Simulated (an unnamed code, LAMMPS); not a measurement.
**Molecular dynamics of ionic liquid ethylpyridinium acetate at 400 K (225 atoms)**

Aim: follow ionic liquid ethylpyridinium acetate at 400 K (225 atoms) for a short time with forces from DFT, then look at structure and electrons in the last frame.

Method: Kohn-Sham DFT, r2SCAN+D3(BJ), PAW (set soft_2), plane waves, in the unnamed code.

Report form: the programs' logs are mostly left out.

### 1. The structure

The cell holds 225 atoms: 81 C, 9 N, 117 H and 18 O. Its edges and angles: a = 13.259 Å, b = 13.259 Å, c = 13.259 Å, α = 90.0°, β = 90.0°, γ = 90.0°. 9 ethylpyridinium, 9 acetate placed at random, at 1.07 g/cm³; overlaps pushed apart, then 10 ps at 700 K with MMFF94 bonds, angles, torsions, charges and radii (Halgren, J. Comput. Chem. 17, 490 (1996)) in harmonic and 12-6 forms; charges of ions scaled by 0.8. Snapshot after 30 ps at 400 K and fixed volume.

Limits known from the start: The network of contacts between molecules at the start is that of the classical potential that made the cell. The density was typed from a rule of thumb and may lie off the real one at this temperature. Only the Γ point is sampled, in a cell whose shortest periodic width is 13 Å.

### 2. Making the structure

A classical potential supplies the starting structure, since it reaches far longer times than DFT.

This step: classical MD, MMFF94 bonds, angles, torsions, charges and radii (Halgren, J. Comput. Chem. 17, 490 (1996)) in harmonic and 12-6 forms; charges of ions scaled by 0.8 (LAMMPS 22 Jul 2025 - Update 4).

Input file in.lmp:

```
# ionic liquid ethylpyridinium acetate
units real
atom_style full
boundary p p p
bond_style harmonic
angle_style harmonic
dihedral_style opls
improper_style harmonic
special_bonds lj 0 0 0.5 coul 0 0 0.75
read_data data.lmp
neigh_modify delay 0 every 1 check yes one 4000
comm_modify cutoff 12.0
timestep 0.5
thermo_style custom step time temp pe press density
thermo_modify norm yes
# push overlapping molecules apart
pair_style soft 2.6
pair_coeff * * 0.0
variable a equal ramp(1,60)
fix ad all adapt 1 pair soft a * * v_a
velocity all create 700 575300 mom yes dist gaussian
fix lim all nve/limit 0.03
fix lan all langevin 700 700 50 575301 zero yes
thermo 1000
run 3000 post no
unfix ad
pair_style lj/cut/coul/long 9.0
pair_modify mix arithmetic tail yes
pair_coeff 1 1 0.0678 3.3680   # C
pair_coeff 2 2 0.0721 3.1460   # N
pair_coeff 3 3 0.0678 3.5860   # C
pair_coeff 4 4 0.0216 2.5400   # H
pair_coeff 5 5 0.0678 3.4070   # C
pair_coeff 6 6 0.0763 3.0960   # O
# [... 18 lines left out ...]
compute msd all msd com yes
thermo 7500
fix md all nvt temp 400 400 100
run 30000 post no
print "== T400: mean square displacement over the hold $(c_msd[4]:%.2f) A^2"
unfix md
uncompute msd
write_dump all custom T400.dump id type xs ys zs modify sort id
```

Command:

```bash
lmp -in in.lmp -log none -nocite
```

The input also reads data.lmp (atoms, bonds and types; not printed here).

### 3. Single point at the start

A single point comes first, to see the forces before anything moves.

Input file input.yaml:

```yaml
crystal:
  lattice:
    - [13.25922, 0.0, 0.0]
    - [0.0, 13.25922, 0.0]
    - [0.0, 0.0, 13.25922]
  atoms:
    - { symbol: C, position: [0.45282, 0.29424, 0.32866] }
    - { symbol: C, position: [0.45511, 0.40564, 0.34655] }
    - { symbol: "N", position: [0.55642, 0.44759, 0.36621] }
    - { symbol: C, position: [0.61339, 0.49259, 0.29386] }
    - { symbol: C, position: [0.70841, 0.53438, 0.31691] }
    - { symbol: C, position: [0.73644, 0.53775, 0.42327] }
    - { symbol: C, position: [0.67453, 0.49552, 0.49119] }
    - { symbol: C, position: [0.58389, 0.45022, 0.46435] }
    - { symbol: H, position: [0.51487, 0.25705, 0.37497] }
    - { symbol: H, position: [0.3831, 0.26425, 0.35281] }
    - { symbol: H, position: [0.47029, 0.27258, 0.25251] }
    - { symbol: H, position: [0.4072, 0.43354, 0.40518] }
    - { symbol: H, position: [0.43167, 0.43876, 0.27489] }
    - { symbol: H, position: [0.58458, 0.49107, 0.21765] }
    - { symbol: H, position: [0.76284, 0.55526, 0.26456] }
    - { symbol: H, position: [0.80606, 0.56974, 0.45147] }
    - { symbol: H, position: [0.6941, 0.50339, 0.57381] }
    - { symbol: H, position: [0.53948, 0.39496, 0.51092] }
    - { symbol: C, position: [0.45196, 0.45049, 0.03313] }
    - { symbol: C, position: [0.47166, 0.56385, 0.03325] }
    - { symbol: "N", position: [0.38304, 0.62289, 0.99712] }
    - { symbol: C, position: [0.38663, 0.68285, 0.91869] }
    - { symbol: C, position: [0.30131, 0.74225, 0.88989] }
    - { symbol: C, position: [0.20681, 0.73006, 0.93392] }
    - { symbol: C, position: [0.21004, 0.66986, 0.02089] }
    - { symbol: C, position: [0.29482, 0.61358, 0.04729] }
    - { symbol: H, position: [0.51325, 0.40808, 0.05557] }
    - { symbol: H, position: [0.39113, 0.43904, 0.08816] }
    - { symbol: H, position: [0.42122, 0.43464, 0.95778] }
    - { symbol: H, position: [0.53574, 0.57615, 0.98243] }
    - { symbol: H, position: [0.48569, 0.59008, 0.10918] }
    - { symbol: H, position: [0.45758, 0.68728, 0.87963] }
    [... 187 atom lines left out ...]
    - { symbol: C, position: [0.7699, 0.50346, 0.04962] }
    - { symbol: O, position: [0.69483, 0.54998, 0.08598] }
    - { symbol: O, position: [0.78033, 0.4162, 0.01247] }
    - { symbol: H, position: [0.85526, 0.64345, 0.05939] }
    - { symbol: H, position: [0.92821, 0.53256, 0.10858] }
    - { symbol: H, position: [0.91748, 0.55216, 0.97932] }
kpoints:
  mp_grid: { grid: [1, 1, 1] }
hamiltonian:
  xc: r2scan
  dispersion: d3bj
scf:
  occupations: { method: fixed }
output:
  forces: true
  stress: true
```

Command:

```bash
dft run input.yaml --threads 4 --pin off --max-ram 8192MiB --backend cpu --events-out ev --progress --plain --runs-dir out
```

Run time: 1.7 min. Hardware: 4 threads of Arm Neoverse V1, shared host; peak memory 6.3 GiB; 6.6 min of CPU time.

Notices of the run: dispersion damping borrowed.

Read from the output:

* free energy: -35944.5520 eV
* free energy per atom: -159.7536 eV/atom
* SCF cycles: 12
* pressure: -0.1827 GPa
* r.m.s. force component: 1.081 eV/Å
* longest force: 4.947 eV/Å
* Fermi energy: 0.625 eV

The r.m.s. force component of 1.1 eV/Å and the pressure of -0.18 GPa set the starting point.

Neighbours are counted within 1.34 Å (H-C), 1.85 Å (C-C), 1.68 Å (C-O), 1.79 Å (C-N).

Length of the force by element and coordination:

```csv
element,coordination,atoms,mean length of the force (eV/Å),spread,least,most
C,all,81,2.30,0.913,0.498,4.95
C,3,54,2.31,0.911,0.498,4.95
C,4,27,2.28,0.918,0.578,3.84
H,all,117,1.16,0.696,0.154,3.38
N,all,9,1.76,0.911,0.617,3.81
O,all,18,1.40,0.697,0.431,3.31
```

### 4. Dynamics at 400 K

A Langevin thermostat couples each atom to a heat bath, at the price of damped dynamics. The time step is 0.5 fs, short enough for the stretching of bonds to hydrogen.

input.yaml, as its differences from that of step 3:

```diff
@@ -17 +17,8 @@
   stress: true
+md:
+  timestep: 0.5
+  n_steps: 37
+  ensemble: nvt_langevin
+  temperature: 400
+  initial_velocities: maxwell_boltzmann
+  seed: 2820
```

Run time: 41 min. Hardware: 4 threads; peak memory 6.2 GiB; 2.7 h of CPU time.

The program notes that the SCF threshold is loose for the stress and it switched symmetry off.

Rows from the run:

```csv
time (fs),T (K),potential (meV/atom)
0.0,398,0.0
1.0,402,0.1
2.5,424,-2.8
3.5,423,-3.1
5.0,409,-0.8
6.0,398,0.3
7.5,405,-0.9
8.5,419,-2.5
10.0,411,-1.9
11.0,405,-1.0
12.5,415,-2.8
13.5,425,-3.9
15.0,411,-1.7
16.0,396,0.1
17.5,398,0.6
18.5,402,0.0
```

Mean square displacement from the first frame to the last: C 0.015 Å², N 0.011 Å², H 0.078 Å², O 0.019 Å².

Table of mean square displacement by time lag:

```csv
time lag (fs),C (Å²),H (Å²),N (Å²),O (Å²)
0.50,2.2e-5,2.5e-4,1.7e-5,1.9e-5
1.00,8.7e-5,0.00100,6.8e-5,7.7e-5
1.50,2.0e-4,0.00222,1.5e-4,1.7e-4
2.00,3.5e-4,0.00386,2.7e-4,3.1e-4
2.50,5.4e-4,0.00586,4.1e-4,4.8e-4
3.00,7.7e-4,0.00817,5.9e-4,6.9e-4
3.50,0.00103,0.0107,7.9e-4,9.3e-4
4.00,0.00133,0.0134,0.00102,0.00122
4.50,0.00166,0.0162,0.00127,0.00153
5.00,0.00202,0.0191,0.00155,0.00188
5.50,0.00241,0.0219,0.00184,0.00227
6.00,0.00282,0.0247,0.00216,0.00269
6.50,0.00325,0.0275,0.00248,0.00314
7.00,0.00371,0.0301,0.00282,0.00362
7.50,0.00417,0.0327,0.00317,0.00414
8.00,0.00466,0.0353,0.00353,0.00468
8.50,0.00515,0.0378,0.00389,0.00524
9.00,0.00566,0.0404,0.00425,0.00584
9.50,0.00618,0.0429,0.00462,0.00646
```

The drift taken off is the plain mean over atoms, not the centre of mass, so with hydrogen in the cell the heavy atoms' values at short lags are too large.

Over the second half of 18 fs the temperature averages 407 K with swings of 10 K r.m.s. From first frame to last H has the largest mean square displacement, 0.078 Å² at the end; the farthest move is 0.68 Å. The run spans 0.02 ps, too short for its means to be equilibrium values.

### 5. Local order late in the run

The g(r) is a mean over the second half; what follows it is taken at the last frame.

Bonds before and after, by the cutoffs listed below:

```csv
pair,bonds before,bonds after,mean before (Å),mean after (Å),spread before (Å),spread after (Å)
H-C,117,117,1.090,1.094,0.036,0.035
C-C,54,54,1.437,1.436,0.068,0.077
C-O,18,18,1.256,1.260,0.017,0.028
C-N,27,27,1.385,1.398,0.069,0.082
```

Density 1.07 g/cm³, 10.36 Å³ an atom.

Mean of 20 frames. Pair distribution functions g(r), in bins of 0.2 Å:

```csv
r (Å),total,H-H,H-C,H-O,H-N,C-C,C-O
0.90,0.02,0.00,0.04,0.00,0.00,0.00,0.00
1.10,3.59,0.00,9.57,0.00,0.00,0.00,0.00
1.30,1.27,0.00,0.01,0.00,0.00,3.88,7.15
1.50,0.63,0.04,0.00,0.00,0.00,3.52,0.00
1.70,0.53,1.93,0.00,0.00,0.00,0.09,0.00
1.90,0.29,0.90,0.05,0.00,0.64,0.00,0.00
2.10,1.23,0.36,2.15,0.53,6.55,0.00,0.00
2.30,1.08,0.90,0.93,0.93,0.14,1.42,0.99
2.50,0.97,1.58,0.31,1.46,0.70,1.22,1.00
2.70,0.87,1.10,0.60,2.31,0.84,0.53,0.24
2.90,0.71,0.78,0.63,1.83,1.02,0.22,0.57
3.10,0.79,0.95,0.75,1.50,0.22,0.38,1.10
3.30,1.06,0.81,1.44,1.36,2.05,0.33,0.96
3.50,0.93,0.85,1.11,0.77,0.87,0.75,1.23
3.70,0.93,0.86,1.00,0.86,0.77,1.17,0.89
3.90,0.96,0.86,1.07,0.81,0.92,0.89,1.47
4.10,0.97,1.07,0.96,0.92,0.72,1.09,0.97
4.30,1.08,1.17,1.03,0.98,0.81,1.25,1.00
4.50,1.07,1.04,1.14,0.97,0.80,1.15,1.05
4.70,1.06,1.00,1.11,1.04,0.83,1.25,0.89
4.90,1.03,1.06,1.00,1.06,0.95,1.15,1.09
5.10,1.04,1.02,1.01,1.08,0.77,1.14,1.15
5.30,1.06,1.12,0.88,1.08,1.10,1.26,1.18
5.50,1.00,1.01,0.97,0.99,0.97,0.97,1.49
5.70,1.04,1.03,1.01,1.02,1.25,0.86,1.24
5.90,0.99,0.96,0.97,0.94,1.12,0.87,1.31
6.10,0.97,0.98,0.97,0.89,1.03,0.90,0.97
6.30,0.95,0.87,0.95,1.00,1.11,0.92,0.99
```

Bonds by pair of elements; cutoffs follow the first minimum of g(r), held within bounds set by covalent radii, and pairs that aren't listed don't count as bonded:

```csv
pair A-B,cutoff (Å),bonds,mean length (Å),spread (Å),shortest (Å),B about A,A about B
H-C,1.34,117,1.09,0.035,0.998,1,1.44
C-C,1.85,54,1.44,0.077,1.33,1.33,1.33
C-O,1.73,18,1.26,0.028,1.21,0.222,1
C-N,1.79,27,1.40,0.082,1.30,0.333,3
```

How many atoms have how many bonded neighbours:

```csv
element,mean,1,3,4
C,3.33,0,54,27
H,1,117,0,0
N,3,0,9,0
O,1,18,0,0
```

Bond angles, per cent of each kind in bins of 5°:

```csv
angle (°),C-C-H,H-C-H,H-C-N,C-C-N,C-C-C
90–95,0.0,4.8,0.0,0.0,0.0
95–100,1.4,4.8,5.6,0.0,0.0
100–105,4.2,20.6,13.9,0.0,0.0
105–110,14.6,38.1,22.2,14.8,0.0
110–115,21.5,23.8,11.1,18.5,3.7
115–120,27.1,6.3,30.6,48.1,63.0
120–125,21.5,1.6,16.7,18.5,29.6
125–130,8.3,0.0,0.0,0.0,3.7
130–135,1.4,0.0,0.0,0.0,0.0
```

Bond angles (no mean is given where the spread exceeds 20°):

```csv
angle,count,mean (°),spread (°)
C-C-H,144,116,6.8
H-C-H,63,108,6
H-C-N,36,112,7.6
C-C-N,27,116,4.7
C-C-C,27,119,2.5
```

Bond length by coordination (bonds to H left out):

```csv
element,coordination,atoms,mean bond length (Å)
C,3,54,1.37
C,4,27,1.52
```

Rings of the network by King's shortest-path rule, up to 12 atoms, one path for each pair of neighbours; H, halogens, alkali and alkaline-earth atoms are left out, and the last column divides by all other atoms, bonded or not:

```csv
ring size (atoms),rings,per network atom
6,9,0.083
```

Counting bonds as in the table, 67 % of C atoms have 3, all H atoms have 1, all N atoms have 3 and all O atoms have 1 bonded neighbour. The C-C-H angle averages 116° with a spread of 7°. All rings counted have 6 atoms.

[end of part 1 of 2]

[Logs are printed without paths, hosts, clocks, repeated set-up lines and the standing remarks that a program may print on its own settings, such as how far it seeks lower states.]

[Hosts, paths, dates, database ids (printed as entryN), source tags and the programs' standing remarks are cut or masked in the printed files.]

[The MMFF94 radii named for the starting cell were scaled by 0.96; in molecules described by MMFF94, hydrogen bound to N, O or S took a small fixed 12-6 site in their place.]
